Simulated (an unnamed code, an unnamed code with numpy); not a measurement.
# SnO2: band edges, effective masses and transport, part 2 of 2

Wanted: the gap, valleys, effective masses and constant-relaxation-time transport of SnO2.

unnamed code; DFT PBEsol, scalar-relativistic, plane waves, PAW; PAW set soft_1.

So far, gap on the ground-state mesh (eV): step 2 (a first look on a coarse mesh) 1.86; step 3 (relaxation) 1.81; step 6 (bands over the whole zone) 1.81.

## Step 10: Boltzmann transport at constant relaxation time

Boltzmann transport with one relaxation time: doping only moves the chemical potential, and τ drops out of the Seebeck and Hall coefficients.

This step: DFT PBEsol, scalar-relativistic, plane waves, PAW; PAW set soft_1 (unnamed code with numpy post-processing).

Numbers from this step:

- hole density-of-states mass at 300 K: 18.6 m_e, all valleys
- electron density-of-states mass at 300 K: 0.262 m_e, all valleys; rough where light
- gap used: 1.798 eV

Rigid bands, constant relaxation time; rows that the mesh does not resolve are left out; y agrees with x. Transport, by row, the first 40 of 42 rows:

```csv
T (K),"doping (cm^-3, + holes)",mu - E_VBM (eV),S x (uV/K),S z (uV/K),sigma/tau x (1/(Ω m s)),sigma/tau z (1/(Ω m s)),kappa_e/tau x (W/(m K s)),kappa_e/tau z (W/(m K s)),S² sigma/tau x (W/(m K² s)),S² sigma/tau z (W/(m K² s)),"R_H, B along z (cm³/C)",Lorenz number (1e-8 V²/K²),conductivity mass (m_e),minority/majority carriers,mean S with tau ~ 1/DOS (uV/K)
300,-1.00e21,2.789,-7.4,-8.8,6.82e19,4.22e19,4.89e14,3.07e14,3.76e9,3.24e9,-0.00618,2.4,0.473,2.80e-47,-0.7
300,-3.00e20,2.318,-22.6,-19,2.49e19,1.84e19,1.90e14,1.33e14,1.27e10,6.64e9,-0.0212,2.51,0.372,7.60e-39,-7.5
300,-1.00e20,2.07,-37,-37.8,9.64e18,7.48e18,6.88e13,5.29e13,1.32e10,1.07e10,-0.0624,2.37,0.316,3.40e-34,-16.3
300,1.00e17,0.2562,1066,1033,5.66e14,2.45e15,2.44e9,9.11e9,6.43e8,2.61e9,35.8,1.3,2.36,4.30e-25,1040
300,1.00e18,0.1967,868,835,5.66e15,2.45e16,2.44e10,9.11e10,4.26e9,1.71e10,3.58,1.3,2.36,4.30e-27,841.2
300,3.00e18,0.1683,773.3,740.3,1.70e16,7.34e16,7.31e10,2.73e11,1.01e10,4.02e10,1.19,1.3,2.36,4.80e-28,746.6
300,1.00e19,0.1372,669.5,636.6,5.66e16,2.45e17,2.44e11,9.11e11,2.54e10,9.92e10,0.358,1.3,2.36,4.30e-29,642.9
300,3.00e19,0.1087,574.8,542,1.70e17,7.34e17,7.32e11,2.73e12,5.61e10,2.16e11,0.119,1.3,2.36,4.70e-30,548.4
300,1.00e20,0.0772,471,438.3,5.67e17,2.44e18,2.45e12,9.11e12,1.26e11,4.69e11,0.0359,1.31,2.37,4.20e-31,445.3
300,3.00e20,0.0479,376,343.8,1.71e18,7.28e18,7.42e12,2.74e13,2.42e11,8.60e11,0.012,1.32,2.37,4.50e-32,352.4
300,1.00e21,0.0134,271.1,240.5,5.78e18,2.38e19,2.56e13,9.22e13,4.25e11,1.37e12,0.00361,1.35,2.39,3.60e-33,253.6
600,-1.00e21,2.785,-22.4,-17.7,6.74e19,4.19e19,9.77e14,6.04e14,3.39e10,1.31e10,-0.00624,2.41,0.479,1.80e-23,-2.5
600,-3.00e20,2.312,-42.4,-38.1,2.52e19,1.82e19,3.58e14,2.55e14,4.53e10,2.63e10,-0.0208,2.37,0.37,5.70e-19,-16.3
600,-1.00e20,2.061,-77.6,-73.7,9.49e18,7.32e18,1.28e14,9.67e13,5.71e10,3.98e10,-0.0626,2.23,0.321,2.20e-16,-40.5
600,-3.00e19,1.905,-142.9,-139.6,3.06e18,2.44e18,3.76e13,2.93e13,6.26e10,4.75e10,-0.209,2.03,0.296,1.50e-14,-98.5
600,-1.00e19,1.816,-222.4,-219.2,1.05e18,8.46e17,1.22e13,9.56e12,5.19e10,4.06e10,-0.627,1.92,0.287,2.60e-13,-174.8
600,-3.00e18,1.742,-320.1,-316.9,3.18e17,2.58e17,3.60e12,2.83e12,3.26e10,2.59e10,-2.09,1.87,0.284,3.60e-12,-270.7
600,-1.00e18,1.681,-412.9,-409.8,1.06e17,8.62e16,1.19e12,9.41e11,1.81e10,1.45e10,-6.28,1.86,0.283,3.40e-11,-362.9
600,-1.00e17,1.56,-610.5,-607.4,1.07e16,8.64e15,1.19e11,9.39e10,3.97e9,3.19e9,-62.8,1.85,0.282,3.60e-9,-560.2
600,1.00e17,0.5547,1109,1081,6.14e14,2.08e15,4.67e9,1.35e10,7.55e8,2.43e9,35.9,1.15,2.55,3.60e-9,1101
600,1.00e18,0.4356,910.4,882.3,6.14e15,2.08e16,4.67e10,1.35e11,5.09e9,1.62e10,3.59,1.15,2.55,3.60e-11,902.6
600,3.00e18,0.3788,815.7,787.6,1.84e16,6.25e16,1.40e11,4.05e11,1.23e10,3.88e10,1.2,1.15,2.55,4.00e-12,808
600,1.00e19,0.3165,711.9,683.8,6.14e16,2.08e17,4.67e11,1.35e12,3.11e10,9.74e10,0.359,1.15,2.55,3.60e-13,704.2
600,3.00e19,0.2596,617.2,589.1,1.84e17,6.25e17,1.40e12,4.05e12,7.02e10,2.17e11,0.12,1.15,2.55,4.00e-14,609.5
600,1.00e20,0.197,513.4,485.3,6.15e17,2.08e18,4.69e12,1.35e13,1.62e11,4.90e11,0.0359,1.15,2.56,3.50e-15,505.8
600,3.00e20,0.1392,418.4,390.5,1.85e18,6.22e18,1.41e13,4.07e13,3.23e11,9.48e11,0.012,1.16,2.56,3.90e-16,411.1
600,1.00e21,0.0733,313.8,286.2,6.19e18,2.05e19,4.81e13,1.37e14,6.09e11,1.68e12,0.00359,1.18,2.57,3.20e-17,307.3
900,-3.00e20,2.303,-63,-56.8,2.49e19,1.78e19,5.15e14,3.61e14,9.89e10,5.75e10,-0.0209,2.28,0.375,2.90e-12,-26.5
900,-1.00e20,2.044,-111.3,-105.8,9.30e18,7.09e18,1.78e14,1.32e14,1.15e11,7.94e10,-0.0627,2.11,0.329,2.50e-10,-64.6
900,-3.00e19,1.873,-189.4,-184.4,2.96e18,2.33e18,5.27e13,3.97e13,1.06e11,7.92e10,-0.209,1.95,0.307,7.50e-9,-136.9
900,-1.00e19,1.762,-275,-270.2,1.01e18,8.00e17,1.73e13,1.31e13,7.63e10,5.84e10,-0.628,1.88,0.3,9.40e-8,-220.6
900,-3.00e18,1.659,-375.2,-370.6,3.05e17,2.43e17,5.16e12,3.92e12,4.30e10,3.33e10,-2.09,1.85,0.297,1.20e-6,-320.1
900,-1.00e18,1.571,-468.9,-464.2,1.02e17,8.12e16,1.72e12,1.31e12,2.24e10,1.75e10,-6.28,1.85,0.297,1.10e-5,-413.5
900,-1.00e17,1.391,-666.6,-661.5,1.02e16,8.14e15,1.75e11,1.41e11,4.54e9,3.56e9,-62.8,1.91,0.296,0.0011,-611.3
900,1.00e17,0.8644,1087,1093,6.31e14,1.86e15,6.40e10,6.14e10,7.45e8,2.22e9,12.4,6.73,2.71,0.0011,-
900,1.00e18,0.6859,931.1,905.6,6.19e15,1.85e16,7.01e10,1.65e11,5.37e9,1.52e10,3.18,1.1,2.74,1.10e-5,874.4
900,3.00e18,0.6007,836.8,811.1,1.86e16,5.55e16,1.95e11,4.84e11,1.30e10,3.65e10,1.07,1.05,2.74,1.20e-6,824.4
900,1.00e19,0.5073,733.1,707.3,6.19e16,1.85e17,6.43e11,1.61e12,3.33e10,9.26e10,0.32,1.04,2.74,1.10e-7,725.9
900,3.00e19,0.4219,638.4,612.6,1.86e17,5.55e17,1.93e12,4.83e12,7.57e10,2.08e11,0.107,1.04,2.74,1.20e-8,631.7
900,1.00e20,0.3282,534.6,508.8,6.19e17,1.85e18,6.44e12,1.61e13,1.77e11,4.78e11,0.032,1.04,2.74,1.10e-9,527.9
```

Mean of the diagonal. Seebeck coefficient against p-type doping:

```csv
p-type doping (cm^-3),300 K (μV/K),600 K (μV/K),900 K (μV/K)
1.0e17,1055,1099,1089
1.0e18,857,901,923
3.0e18,762,806,828
1.0e19,659,703,724
3.0e19,564,608,630
1.0e20,460,504,526
3.0e20,365,409,431
1.0e21,261,305,327
```

The density of states has structure finer than the step of the table below, so its rows give means over 0.1 eV, whole bins alone (the curve runs from -1.5 to 3.28 eV). Peaks (eV: height): -0.58: 5.93, -0.32: 3.69, -0.04: 4.84.

Density of states against energy, zero at the valence-band maximum; means over each step:

energy (eV), density of states (states/eV/cell) and a bar:
```
     -1.4       1.66 #########
     -1.3       1.65 #########
     -1.2       2.04 ############
     -1.1       2.02 ###########
     -1.0       2.51 ##############
     -0.9       3.26 ##################
     -0.8       4.34 #########################
     -0.7       4.42 #########################
     -0.6       5.29 ##############################
     -0.5       3.95 ######################
     -0.4       2.81 ################
     -0.3       3.22 ##################
     -0.2       3.06 #################
     -0.1       3.64 #####################
      0.0       1.84 ##########
      0.1       0.00 
      0.2       0.00 
      0.3       0.00 
      0.4       0.00 
      0.5       0.00 
      0.6       0.00 
      0.7       0.00 
      0.8       0.00 
      0.9       0.00 
      1.0       0.00 
      1.1       0.00 
      1.2       0.00 
      1.3       0.00 
      1.4       0.00 
      1.5       0.00 
      1.6       0.00 
      1.7       0.00 
      1.8       0.00 
      1.9       0.01 
      2.0       0.02 
      2.1       0.03 
      2.2       0.03 
      2.3       0.04 
      2.4       0.05 
      2.5       0.05 
      2.6       0.06 
      2.7       0.07 
      2.8       0.08 
      2.9       0.09 #
      3.0       0.10 #
      3.1       0.11 #
      3.2       0.13 #
```

Settings: bands on 12×12×12 points, 1084 star functions (5 a point), sums on 77×77×77; no shift of the gap.

The thermal density-of-states mass of electrons, 0.26 mₑ, agrees with 0.26 mₑ from the curvature and the valley count.

## Step 11: What came out

| Quantity | Value |
| --- | --- |
| gap | 1.798 eV, indirect |
| valence-band maximum | Γ–S0 at 0.20 |
| conduction-band minimum | Γ |
| electron masses (mₑ) | 0.246, 0.246, 0.285 |
| hole valleys | 6 |
| hole masses along [100], from the top branch down (mₑ) | 12.9 |
| hole masses along [001], from the top branch down (mₑ) | 0.726 |
| Seebeck coefficient at 300 K, p-type 1e19 cm⁻³ (x, y, z) | 670, 670, 637 µV/K |

In words: SnO2 has an indirect gap of 1.80 eV at this level, from Γ–S0 at 0.20 to Γ, with conductivity masses of 0.26 mₑ (from the curvature) for electrons and 2.4 mₑ (thermal average) for holes. At 1e20 cm⁻³ and 300 K the power factor over τ is larger for holes, by a factor of 19; equal relaxation times are assumed, which favours heavy bands. Between 1e17 and 1e18 cm⁻³ the Seebeck coefficient of holes falls by 198 µV/K, the (k/e) ln 10 = 198 µV/K a decade of a non-degenerate gas. At 300 K and 1e18 cm⁻³ the holes give a Lorenz number of 1.30e-8 V²/K², against 1.86e-8 for one parabolic band: bands that are flat along one direction or narrow against kT pull it down (1.49e-8 in two dimensions). Semilocal functionals usually give gaps that are too small, and light masses that are too light along with them. Spin–orbit coupling is left out, which can shift and split bands of the heavier elements. The PAW files were made for PBE, whichever functional acts on the valence electrons.

Measured cost of this study's runs, whether or not they are used above (unnamed code, PBEsol, SnO2, 3 atoms, cutoff 600 eV), all on 8 threads of Arm Neoverse V2, shared host:

| run | k-mesh | dense mesh | runs | wall time |
| --- | --- | --- | --- | --- |
| SCF | 6×6×6 | – | 1 | 0.95 s |
| cell relaxation | 9×9×9 | – | 3 | 1.6 to 6.2 s each |
| SCF, dense-mesh levels and bands, from a saved state | 9×9×9 | 12×12×12 | 1 | 2 s |
| SCF and states at listed k-points, from a saved state | 9×9×9 | – | 3 | 0.93 to 1.6 s each |

Each time is that of one step. Some steps read the files of earlier runs, which need not all be listed here.

[Launcher and loader lines and one remark on files are left out of these logs.]

[Logs are printed without paths, hosts, clocks, repeated set-up lines and the standing remarks that a program may print on its own settings, such as how far it seeks lower states.]

[Hosts, paths, dates, database ids (printed as entryN), source tags and the programs' standing remarks are cut or masked in the printed files.]
